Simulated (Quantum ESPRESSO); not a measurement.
# Magnetic state of RbCo2Se2 from several starts, part 2 of 2

Does RbCo2Se2 prefer parallel or opposed moments, or none?

Quantum ESPRESSO 7.5; LDA; plane waves with GBRV 1.5 LDA potentials, no spin-orbit coupling.

So far, absolute magnetization (μB): step 2 (start 1: ferro ++) 2.25.

## 4. Run 3, typed as antiferro +−

The input, pw.in:

```
&CONTROL
  calculation = 'scf'
  prefix = 'pwscf'
  outdir = './tmp'
  pseudo_dir = './pseudo'
  disk_io = 'nowf'
/
&SYSTEM
  ibrav = 0
  celldm(1) = 8
  nat = 5
  ntyp = 4
  ecutwfc = 40
  ecutrho = 280
  nbnd = 37
  occupations = 'smearing'
  smearing = 'fd'
  degauss = 0.00367493
  nspin = 2
  starting_magnetization(1) = 0
  starting_magnetization(2) = 0.1765
  starting_magnetization(3) = -0.1765
  starting_magnetization(4) = 0
/
&ELECTRONS
  conv_thr = 1d-08
  electron_maxstep = 150
  mixing_beta = 0.3
/
ATOMIC_SPECIES
Rb     85.4678 rb_lda_v1.uspp.F.UPF
Co1    58.9332 co_lda_v1.2.uspp.F.UPF
Co2    58.9332 co_lda_v1.2.uspp.F.UPF
Se     78.9710 se_lda_v1.uspp.F.UPF
CELL_PARAMETERS alat
  -0.4626793632745    0.4626793632745    1.6478676368394
   0.4626793632745   -0.4626793632745    1.6478676368394
   0.4626793632745    0.4626793632745   -1.6478676368394
ATOMIC_POSITIONS crystal
Rb      0.0000000000    0.0000000000    0.0000000000
Co1     0.7500000000    0.2500000000    0.5000000000
Co2     0.2500000000    0.7500000000    0.5000000000
Se      0.3440850000    0.3440850000    0.0000000000
Se      0.6559150000    0.6559150000    0.0000000000
K_POINTS automatic
8 8 8 0 0 0
```

Command:

```
OMP_NUM_THREADS=1 mpirun -n 4 pw.x -nk 4 -in pw.in > pw.out
```

Log:

```text
     [... lines left out ...]
Program PWSCF v.7.5 starts
     [... lines left out ...]
     number of atoms/cell      =            5
     [... lines left out ...]
     number of electrons       =        55.00
     number of Kohn-Sham states=           37
     kinetic-energy cutoff     =      40.0000  Ry
     charge density cutoff     =     280.0000  Ry
     scf convergence threshold =      1.0E-08
     [... lines left out ...]
      8 Sym. Ops. (no inversion) found
     [... lines left out ...]
     number of k points=    59  Fermi-Dirac smearing, width (Ry)=  0.0037
     [... lines left out ...]
     iteration # 24     ecut=    40.00 Ry     beta= 0.30
     [... lines left out ...]
     Magnetic moment per site  (integrated on atomic sphere of radius R)
     atom   1 (R=0.343)  charge=  7.8768  magn=  0.0000
     atom   2 (R=0.230)  charge= 15.3369  magn=  0.0002
     atom   3 (R=0.230)  charge= 15.3370  magn= -0.0001
     atom   4 (R=0.230)  charge=  3.3571  magn=  0.0000
     atom   5 (R=0.230)  charge=  3.3571  magn=  0.0000
     [... lines left out ...]
     the Fermi energy is     9.0155 ev
!    total energy              =    -736.48992767 Ry
     estimated scf accuracy    <          8.3E-09 Ry
     smearing contrib. (-TS)   =      -0.00580329 Ry
     [... lines left out ...]
     total magnetization       =     0.00 Bohr mag/cell
     absolute magnetization    =     0.00 Bohr mag/cell
     convergence has been achieved in  24 iterations
```

It took 3.1 min on 4 MPI ranks of AMD EPYC 9R14 (Zen 4), shared host; peak memory 0.87 GiB.

Spin moment in the atom's sphere by atom:

```tsv
atom	spin moment in the atom's sphere (μB)
Rb1	0.0000
Co2	0.0002
Co3	-0.0001
Se4	0.0000
Se5	0.0000
```

This step gave:

* smearing term TS: 0.07896 eV
* magnetization: 0 μB
* absolute magnetization: 0 μB
* final state: non-magnetic

## 5. Run 4 (no spin polarisation)

The input, pw.in:

```
&CONTROL
  calculation = 'scf'
  prefix = 'pwscf'
  outdir = './tmp'
  pseudo_dir = './pseudo'
  disk_io = 'nowf'
/
&SYSTEM
  ibrav = 0
  celldm(1) = 8
  nat = 5
  ntyp = 3
  ecutwfc = 40
  ecutrho = 280
  nbnd = 37
  occupations = 'smearing'
  smearing = 'fd'
  degauss = 0.00367493
/
&ELECTRONS
  conv_thr = 1d-08
  electron_maxstep = 150
  mixing_beta = 0.3
/
ATOMIC_SPECIES
Rb     85.4678 rb_lda_v1.uspp.F.UPF
Co     58.9332 co_lda_v1.2.uspp.F.UPF
Se     78.9710 se_lda_v1.uspp.F.UPF
CELL_PARAMETERS alat
  -0.4626793632745    0.4626793632745    1.6478676368394
   0.4626793632745   -0.4626793632745    1.6478676368394
   0.4626793632745    0.4626793632745   -1.6478676368394
ATOMIC_POSITIONS crystal
Rb      0.0000000000    0.0000000000    0.0000000000
Co      0.7500000000    0.2500000000    0.5000000000
Co      0.2500000000    0.7500000000    0.5000000000
Se      0.3440850000    0.3440850000    0.0000000000
Se      0.6559150000    0.6559150000    0.0000000000
K_POINTS automatic
8 8 8 0 0 0
```

Log:

```text
     [... lines left out ...]
Program PWSCF v.7.5 starts
     [... lines left out ...]
     number of atoms/cell      =            5
     [... lines left out ...]
     number of electrons       =        55.00
     number of Kohn-Sham states=           37
     kinetic-energy cutoff     =      40.0000  Ry
     charge density cutoff     =     280.0000  Ry
     scf convergence threshold =      1.0E-08
     [... lines left out ...]
     16 Sym. Ops., with inversion, found
     [... lines left out ...]
     number of k points=    59  Fermi-Dirac smearing, width (Ry)=  0.0037
     [... lines left out ...]
     iteration # 15     ecut=    40.00 Ry     beta= 0.30
     [... lines left out ...]
     the Fermi energy is     9.0155 ev
!    total energy              =    -736.48992767 Ry
     estimated scf accuracy    <          8.6E-11 Ry
     smearing contrib. (-TS)   =      -0.00580329 Ry
     [... lines left out ...]
     convergence has been achieved in  15 iterations
```

Wall time 62 s (4 MPI ranks); peak memory 0.66 GiB; 4.1 min of CPU time.

Read from the output:

```yaml
smearing_term_ts: 0.07896 eV
final_state: non-magnetic (no spin polarisation)
```

## 6. The states side by side

An order is kept where moments of 0.15 μB or more survive with the typed signs; meshes match where a doubled cell samples the same k points as the first cell.

Orders:

```tsv
start	final state	typed order kept	energy over the lowest (meV a seeded atom)	largest site moment (μB)	net moment (μB a cell of the first run)	mesh matched	CPU time (s)
ferro ++	ferromagnetic	yes	0	0.9723	2.203	yes	491.9
antiferro q=(0,1/2,0) +-+-	antiferromagnetic	yes	46.76	0.9328	0	yes	3860
antiferro +-	non-magnetic	no	67.26	0	0	yes	733.1
no spin polarisation	non-magnetic	-	67.26	0	0	yes	248.1
```

## 7. The lowest state again, with its states saved

Changes to pw.in since step 5:

```diff
@@ -5,3 +5,3 @@
   pseudo_dir = './pseudo'
-  disk_io = 'nowf'
+  disk_io = 'low'
 /
@@ -14,3 +14,3 @@
   ecutrho = 280
-  nbnd = 37
+  nbnd = 44
   occupations = 'smearing'
@@ -18,2 +18,6 @@
   degauss = 0.00367493
+  nspin = 2
+  starting_magnetization(1) = 0
+  starting_magnetization(2) = 0.1765
+  starting_magnetization(3) = 0
 /
```

Log:

```text
     [... lines left out ...]
Program PWSCF v.7.5 starts
     [... lines left out ...]
     number of atoms/cell      =            5
     [... lines left out ...]
     number of electrons       =        55.00
     number of Kohn-Sham states=           44
     kinetic-energy cutoff     =      40.0000  Ry
     charge density cutoff     =     280.0000  Ry
     scf convergence threshold =      1.0E-08
     [... lines left out ...]
     16 Sym. Ops., with inversion, found
     [... lines left out ...]
     number of k points=    59  Fermi-Dirac smearing, width (Ry)=  0.0037
     [... lines left out ...]
     iteration # 16     ecut=    40.00 Ry     beta= 0.30
     [... lines left out ...]
     Magnetic moment per site  (integrated on atomic sphere of radius R)
     atom   1 (R=0.343)  charge=  7.8762  magn=  0.0200
     atom   2 (R=0.230)  charge= 15.3308  magn=  0.9724
     atom   3 (R=0.230)  charge= 15.3308  magn=  0.9724
     atom   4 (R=0.230)  charge=  3.3649  magn=  0.0406
     atom   5 (R=0.230)  charge=  3.3649  magn=  0.0406
     [... lines left out ...]
     the Fermi energy is     8.9111 ev
!    total energy              =    -736.49981438 Ry
     estimated scf accuracy    <          6.3E-09 Ry
     smearing contrib. (-TS)   =      -0.00239900 Ry
     [... lines left out ...]
     total magnetization       =     2.20 Bohr mag/cell
     absolute magnetization    =     2.25 Bohr mag/cell
     convergence has been achieved in  16 iterations
```

It took 2.3 min on 4 MPI ranks; peak memory 0.91 GiB; 9.1 min of CPU time.

Read from the output:

```
smearing term TS       : 0.03264 eV
magnetization          : 2.203 μB
absolute magnetization : 2.253 μB
final state            : ferromagnetic
largest moment         : 0.9724 μB
```

## 8. Another way to count moments

projwfc.x projects the saved states on orthogonalised atomic orbitals of the pseudopotential files.

Log:

```text
[banner, memory and clock lines left out]
Program PROJWFC v.7.5 starts

     [... lines left out ...]
     IMPORTANT: XC functional enforced from input :
     Exchange-correlation= PZ
                           (   1   1   0   0   0   0   0)
     Any further DFT definition will be discarded
     Please, verify this is what you really want

     G-vector sticks info

     Check: negative core charge=   -0.000014

     negative rho (up, down):  3.222E-02 3.220E-02

     Gaussian broadening (read from input): ngauss,degauss=   0    0.010000

     Calling projwave ....

  Problem Sizes
  natomwfc =           44
  nbnd     =           44
  nkstot   =          118
  npwx     =         3163
  nkb      =           90

     Atomic states used for projection
     (read from pseudopotential files):

     state #   1: atom   1 (Rb ), wfc  1 (l=0 m= 1)
     state #   2: atom   1 (Rb ), wfc  2 (l=1 m= 1)
     state #   3: atom   1 (Rb ), wfc  2 (l=1 m= 2)
     state #   4: atom   1 (Rb ), wfc  2 (l=1 m= 3)
     state #   5: atom   1 (Rb ), wfc  3 (l=0 m= 1)
     state #   6: atom   1 (Rb ), wfc  4 (l=2 m= 1)
     state #   7: atom   1 (Rb ), wfc  4 (l=2 m= 2)
     state #   8: atom   1 (Rb ), wfc  4 (l=2 m= 3)
     state #   9: atom   1 (Rb ), wfc  4 (l=2 m= 4)
     state #  10: atom   1 (Rb ), wfc  4 (l=2 m= 5)
     state #  11: atom   2 (Co ), wfc  1 (l=0 m= 1)
     state #  12: atom   2 (Co ), wfc  2 (l=1 m= 1)
     state #  13: atom   2 (Co ), wfc  2 (l=1 m= 2)
     state #  14: atom   2 (Co ), wfc  2 (l=1 m= 3)
     state #  15: atom   2 (Co ), wfc  3 (l=2 m= 1)
     state #  16: atom   2 (Co ), wfc  3 (l=2 m= 2)
     state #  17: atom   2 (Co ), wfc  3 (l=2 m= 3)
     state #  18: atom   2 (Co ), wfc  3 (l=2 m= 4)
     state #  19: atom   2 (Co ), wfc  3 (l=2 m= 5)
     state #  20: atom   2 (Co ), wfc  4 (l=0 m= 1)
     state #  21: atom   2 (Co ), wfc  5 (l=1 m= 1)
     state #  22: atom   2 (Co ), wfc  5 (l=1 m= 2)
     state #  23: atom   2 (Co ), wfc  5 (l=1 m= 3)
     state #  24: atom   3 (Co ), wfc  1 (l=0 m= 1)
     state #  25: atom   3 (Co ), wfc  2 (l=1 m= 1)
     state #  26: atom   3 (Co ), wfc  2 (l=1 m= 2)
     state #  27: atom   3 (Co ), wfc  2 (l=1 m= 3)
     state #  28: atom   3 (Co ), wfc  3 (l=2 m= 1)
     state #  29: atom   3 (Co ), wfc  3 (l=2 m= 2)
     state #  30: atom   3 (Co ), wfc  3 (l=2 m= 3)
     state #  31: atom   3 (Co ), wfc  3 (l=2 m= 4)
     state #  32: atom   3 (Co ), wfc  3 (l=2 m= 5)
     state #  33: atom   3 (Co ), wfc  4 (l=0 m= 1)
     state #  34: atom   3 (Co ), wfc  5 (l=1 m= 1)
     state #  35: atom   3 (Co ), wfc  5 (l=1 m= 2)
     state #  36: atom   3 (Co ), wfc  5 (l=1 m= 3)
     state #  37: atom   4 (Se ), wfc  1 (l=0 m= 1)
     state #  38: atom   4 (Se ), wfc  2 (l=1 m= 1)
     state #  39: atom   4 (Se ), wfc  2 (l=1 m= 2)
     state #  40: atom   4 (Se ), wfc  2 (l=1 m= 3)
     state #  41: atom   5 (Se ), wfc  1 (l=0 m= 1)
     state #  42: atom   5 (Se ), wfc  2 (l=1 m= 1)
     state #  43: atom   5 (Se ), wfc  2 (l=1 m= 2)
     state #  44: atom   5 (Se ), wfc  2 (l=1 m= 3)

 [... projections of the bands left out ...]

Lowdin Charges:

     Atom #   1: total charge =   9.1217, s =  2.1492, p =  5.9163, d =  1.0562,
                 spin up      =   4.5942, s =  1.0856,
                 spin up      =   4.5942, p =  2.9590, pz=  0.9905, px=  0.9842, py=  0.9842,
                 spin up      =   4.5942, d =  0.5497, dz2=  0.1070, dxz=  0.1139, dyz=  0.1139, dx2-y2=  0.0961, dxy=  0.1188,
                 spin down    =   4.5274, s =  1.0636,
                 spin down    =   4.5274, p =  2.9573, pz=  0.9905, px=  0.9834, py=  0.9834,
                 spin down    =   4.5274, d =  0.5066, dz2=  0.1023, dxz=  0.1079, dyz=  0.1079, dx2-y2=  0.0799, dxy=  0.1087,
                 polarization =   0.0668, s =  0.0220, p =  0.0017, d =  0.0431,
     Atom #   2: total charge =  17.4945, s =  2.4160, p =  7.2403, d =  7.8382,
                 spin up      =   9.2471, s =  1.2117,
                 spin up      =   9.2471, p =  3.6308, pz=  1.2170, px=  1.2069, py=  1.2069,
                 spin up      =   9.2471, d =  4.4046, dz2=  0.9186, dxz=  0.8432, dyz=  0.8432, dx2-y2=  0.8850, dxy=  0.9148,
                 spin down    =   8.2474, s =  1.2043,
                 spin down    =   8.2474, p =  3.6095, pz=  1.1889, px=  1.2103, py=  1.2103,
                 spin down    =   8.2474, d =  3.4336, dz2=  0.7677, dxz=  0.6879, dyz=  0.6879, dx2-y2=  0.7067, dxy=  0.5833,
                 polarization =   0.9997, s =  0.0074, p =  0.0213, d =  0.9710,
     Atom #   3: total charge =  17.4945, s =  2.4160, p =  7.2403, d =  7.8382,
                 spin up      =   9.2471, s =  1.2117,
                 spin up      =   9.2471, p =  3.6308, pz=  1.2170, px=  1.2069, py=  1.2069,
                 spin up      =   9.2471, d =  4.4046, dz2=  0.9186, dxz=  0.8432, dyz=  0.8432, dx2-y2=  0.8850, dxy=  0.9148,
                 spin down    =   8.2474, s =  1.2043,
                 spin down    =   8.2474, p =  3.6095, pz=  1.1889, px=  1.2103, py=  1.2103,
                 spin down    =   8.2474, d =  3.4336, dz2=  0.7677, dxz=  0.6879, dyz=  0.6879, dx2-y2=  0.7067, dxy=  0.5833,
                 polarization =   0.9997, s =  0.0074, p =  0.0213, d =  0.9710,
     Atom #   4: total charge =   5.3363, s =  1.4523, p =  3.8840, d =  0.0000,
                 spin up      =   2.7081, s =  0.7277,
                 spin up      =   2.7081, p =  1.9805, pz=  0.6931, px=  0.6437, py=  0.6437,
                 spin up      =   2.7081, d =  0.0000, dz2=  0.0000, dxz=  0.0000, dyz=  0.0000, dx2-y2=  0.0000, dxy=  0.0000,
                 spin down    =   2.6281, s =  0.7246,
                 spin down    =   2.6281, p =  1.9035, pz=  0.6664, px=  0.6186, py=  0.6186,
                 spin down    =   2.6281, d =  0.0000, dz2=  0.0000, dxz=  0.0000, dyz=  0.0000, dx2-y2=  0.0000, dxy=  0.0000,
                 polarization =   0.0800, s =  0.0030, p =  0.0769, d =  0.0000,
     Atom #   5: total charge =   5.3363, s =  1.4523, p =  3.8840, d =  0.0000,
                 spin up      =   2.7081, s =  0.7277,
                 spin up      =   2.7081, p =  1.9805, pz=  0.6931, px=  0.6437, py=  0.6437,
                 spin up      =   2.7081, d =  0.0000, dz2=  0.0000, dxz=  0.0000, dyz=  0.0000, dx2-y2=  0.0000, dxy=  0.0000,
                 spin down    =   2.6281, s =  0.7246,
                 spin down    =   2.6281, p =  1.9035, pz=  0.6664, px=  0.6186, py=  0.6186,
                 spin down    =   2.6281, d =  0.0000, dz2=  0.0000, dxz=  0.0000, dyz=  0.0000, dx2-y2=  0.0000, dxy=  0.0000,
                 polarization =   0.0800, s =  0.0030, p =  0.0769, d =  0.0000,
     Spilling Parameter:   0.0039
```

Wall time 2.9 s (4 MPI ranks); peak memory 0.37 GiB; 11 s of CPU time.

```tsv
atom	moment in the sphere (μB)	Löwdin moment (μB)	Löwdin charge (e)
Rb1	0.020	0.067	9.122
Co2	0.972	1.000	17.494
Co3	0.972	1.000	17.494
Se4	0.041	0.080	5.336
Se5	0.041	0.080	5.336
```

## 9. What came out

```yaml
lowest_state_found: ferromagnetic (from ferro ++)
largest_site_moment: 0.972 μB
next_state_with_moments: antiferromagnetic, 46.8 meV a seeded atom higher
state_without_moments: 67.3 meV a seeded atom higher
```

In words: The smearing terms TS of the orders run from 16 to 29 meV a seeded atom, so the differences would change at a smaller width: an order with a larger TS is lowered more by the smearing. 1 start lost its moments. The largest moment reads 0.97 μB in the sphere and 1.00 μB by Löwdin projection; a site moment hangs on how space is shared out. Only these 4 starts were compared; other wavevectors, canted and longer-period orders were not.

[Logs and program files are shortened in this print: banners, set-up blocks, solver, clock and traceback lines can be left out without a mark of their own.]

[Logs are printed without paths, hosts, clocks, repeated set-up lines and the standing remarks that a program may print on its own settings, such as how far it seeks lower states.]

[Hosts, paths, dates, database ids (printed as entryN), source tags and the programs' standing remarks are cut or masked in the printed files.]

[Where a cell is said to come from a database of computed structures, the database is the Materials Project.]
